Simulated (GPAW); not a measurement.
# Gallium phosphide: how much a bootstrap −α/q² kernel raises the RPA dielectric function

Gallium phosphide in its zincblende form is a high-index material for red light, and its refractive index follows from the electronic dielectric function. The random-phase approximation (RPA) omits the attraction between the excited electron and the hole it leaves. A kernel −α/q² restores part of that attraction at almost no cost, and the question is how much it adds, both at zero frequency and in the transparent range. The first attempt below contains an error, which is found and put right further on.

## From the Dyson equation to a closed form

In Hartree atomic units, the response χ̄ without the long-range Coulomb term obeys

χ̄ = χ₀ + χ₀(v̄ + f_xc)χ̄

ε = 1 − v₀χ̄₀₀, with v₀ = 4π/q²

Here χ₀ is the response of independent particles, v̄ the Coulomb potential without its long-range component, and χ̄₀₀ the head of the matrix, its element for zero reciprocal-lattice vectors.

The first approximation is to let f_xc = −α/q² act on the head alone. For the head it then holds exactly that

1/χ̄ = 1/χ̄_RPA − f_xc

and therefore

ε − 1 = (ε_RPA − 1) / [1 − (α/4π)(ε_RPA − 1)]

The second is the bootstrap condition, f_xc = ε⁻¹(0)/χ₀(0), which fixes α from the static response and keeps it at all frequencies:

α/4π = 1/[ε(0)(ε_IP(0) − 1)]

With x = ε_RPA(0) − 1 and x₀ = ε_IP(0) − 1, the two relations combine into

x₀ε² − (x + x₀ + x x₀)ε + x = 0

The larger root is the physical one, since the smaller lies below 1. A cruder version sets x₀ ≈ x, which gives (ε − 1)² = εx.

| quantity | symbol | value | unit | origin |
| --- | --- | --- | --- | --- |
| origin of the cell | cell | measured (diffraction) | – | structure |
| k-point mesh of the calculation | k | 16×16×16 | – | setting of the run |
| cutoff for local fields | E_LF | 60 | eV | setting of the run |
| Lorentzian broadening of the spectrum | η | 0.1 | eV | setting of the run |
| least direct gap on the mesh, scissors shift included | E_g^dir | 2.686 | eV | computed [1] |
| scissors shift in both calculations | Δ | 1 | eV | chosen condition |
| static RPA dielectric constant with local fields | ε_RPA(0) | 8.383 | – | computed [2] |
| photon energy below the edge | E_b | 1.888 | eV | chosen condition |
| RPA ε₁ there | ε_RPA(E_b) | 9.602 | – | computed [2] |
| static constant without local fields (independent particles) | ε_IP(0) | 9.227 | – | computed [2] |

[1] Computed: GPAW 26.7.0, DFT, LDA, plane-wave PAW (GPAW data sets), scalar-relativistic, bands on a dense mesh at fixed density.

[2] Computed: GPAW 26.7.0, DFT, LDA, plane-wave PAW (GPAW data sets), scalar-relativistic, linear-response TDDFT, optical limit.

Local fields lower the static constant by 9.227 − 8.383 = 0.844. The gap in the table is the direct one. GaP has an indirect gap, but with the lattice held still only vertical transitions absorb light.

## Zero frequency

The two susceptibilities are

x = 8.383 − 1 = 7.383

x₀ = 9.227 − 1 = 8.227

The crude version gives

ε⁽¹⁾(0) = 1 + 7.383/2 + √(7.383²/4 + 7.383) = 1 + 7.383/2 + √21.01 = 9.275

Keeping x₀, the linear coefficient is

b = 7.383 + 8.227 + 7.383 × 8.227 = 76.35

and the root is

ε(0) = [76.35 + √(76.35² − 4 × 7.383 × 8.227)] / (2 × 8.227)

ε(0) = (76.35 + √5586)/(2 × 8.227) = (76.35 + 74.74)/(2 × 8.227) = 9.183

The rise over the RPA is

δε = 9.183 − 8.383 = 0.800

Dividing the quadratic by x₀ε shows where this size comes from:

ε − ε_RPA = (x/x₀)(1 − 1/ε)

The rise would approach one full unit only for large ε and negligible local fields. Here x/x₀ is roughly 0.90, and the second factor takes off a further ninth or so.

The strength of the kernel is

α = 4π/(9.183 × 8.227) = 0.166

## Below the edge, first attempt

At 1.888 eV the RPA value is 9.602. Inserting the kernel strength gives

ε(E_b) = 1 + (9.602 − 1)/[1 − 0.166 × (9.602 − 1)]

ε(E_b) = 1 + 8.602/(1 − 1.428) = −19.10

This cannot be right. Below its first transition a transparent crystal has an ε₁ that climbs steadily from the static value, so the result must exceed 9.183. The negative denominator is no accident of the chosen energy either. With α near one sixth, it changes sign once the susceptibility passes about six, and the static value is already 7.383. The ground state itself would be unstable.

## The missing 4π

The denominator compares the kernel with the Coulomb potential, and that potential is 4π/q², not 1/q²:

f_xc/v₀ = −α/4π

The first attempt dropped the 4π and made the kernel more than twelve times too strong. In truth it amounts to only about 1.3 per cent of the Coulomb potential. The corrected step is

α(ε_RPA(E_b) − 1)/4π = 1.428/4π = 0.1136

ε(E_b) = 1 + 8.602/(1 − 0.1136) = 1 + 8.602/0.8864 = 10.70

This lies above the static value, as it must. The rise over the RPA is 10.70 − 9.602 = 1.10, and with negligible absorption the refractive index is

n(E_b) = √10.70 = 3.271

A bound exciton would appear as a zero of the denominator, which requires an RPA value of

ε_c = 1 + 4π/α = 1 + 4π/0.166 = 76.7

The susceptibility at 1.888 eV would have to be nearly nine times larger. Since ε_RPA stays finite at a three-dimensional band edge, so weak a kernel can be expected to bind nothing.

## Against the full matrix solution

| quantity | estimate | reference | unit | estimate less reference |
| --- | --- | --- | --- | --- |
| static constant, against the full matrix solution with the kernel on all reciprocal-lattice vectors | 9.183 | 9.192 (a) | – | −0.0090 (−0.1 %) |
| static constant with ε₀ ≈ ε_RPA, same reference | 9.275 | 9.192 (a) | – | +0.083 (+0.9 %) |
| rise over the RPA | 0.800 | 0.809 (a) | – | −0.0090 (−1.1 %) |
| ε₁ below the edge | 10.70 | 10.72 (a) | – | −0.020 (−0.2 %) |

(a) Full calculation, as in [2].

The reference is a computed one, from the same LDA-based response method as the RPA and independent-particle inputs. The agreement therefore tests the closed form, not the dielectric constant of a real crystal. Most of ε(0) is inherited from the RPA anyway, so the rise is the fairer test, and it is about one per cent too small.

The sign and size of that miss can be argued. In the full solution the kernel also acts at finite reciprocal-lattice vectors, where it weakens the Coulomb potential by the same 1.3 per cent. The local-field lowering of 0.844 should then shrink by at most about that share, roughly 0.01, which raises ε by an amount close to the one missing. The same cause acts in the same direction at 1.888 eV.

The crude version looks harmless at 0.9 per cent of ε(0), but it overstates the rise itself by about a tenth. The independent-particle constant belongs in the bootstrap condition.

For GaP, then, the kernel raises the dielectric function by 0.80 at zero frequency and by 1.10 at 1.888 eV, some 10 and 11 per cent of the RPA values. The static rise is sturdier than the constant it is added to: the chosen scissors shift moves ε_RPA directly, but enters the rise only through x/x₀ and 1/ε.

## Range of validity

The closed form holds for long wavelengths, an undoped crystal, and photon energies below the direct edge by several times the broadening. "Zero frequency" means slow for electrons but fast for the lattice. GaP is polar, and below its optical phonon frequencies the moving ions add their own response.

- **Near and above the edge**, the kernel shifts strength to lower energy, but a single static α cannot produce a series of bound states. GaP does have weakly bound excitons, and these call for the Bethe–Salpeter equation. So do the strongly bound excitons of wide-gap insulators and thin layers.
- **With rising temperature**, the gap narrows and phonon-assisted absorption across the indirect gap grows, so the fixed-lattice picture fails first at photon energies near that gap.
- **With heavy doping**, free carriers add a Drude response. Their metallic screening drives the bootstrap α towards zero.

Wall times in the study that this comes from, which may hold more runs than are used here (GPAW, GaP, 2 atoms, cutoff 450 eV), on shared hosts:

| run | level | k-mesh | local-field cutoff | hardware | runs | wall time |
| --- | --- | --- | --- | --- | --- | --- |
| SCF | LDA | 7×7×7 | – | 1 thread of Arm Neoverse V1 | 1 | 3.2 s |
| SCF | PBE | 7×7×7 | – | 1 thread of Intel Xeon at 2.80GHz (Skylake/Cascade Lake) | 1 | 7 s |
| states at fixed density | LDA | 16×16×16 | – | 1 thread of Arm Neoverse V1 | 1 | 51 s |
| dielectric function | LDA | 16×16×16 | 60 eV | 1 thread of Arm Neoverse V1 | 2 | 8.3 to 8.4 s each |

Each time is that of one step. Some steps read the files of earlier runs, which need not all be listed here.

[Starting structures of one or more of these runs were taken from the Crystallography Open Database.]
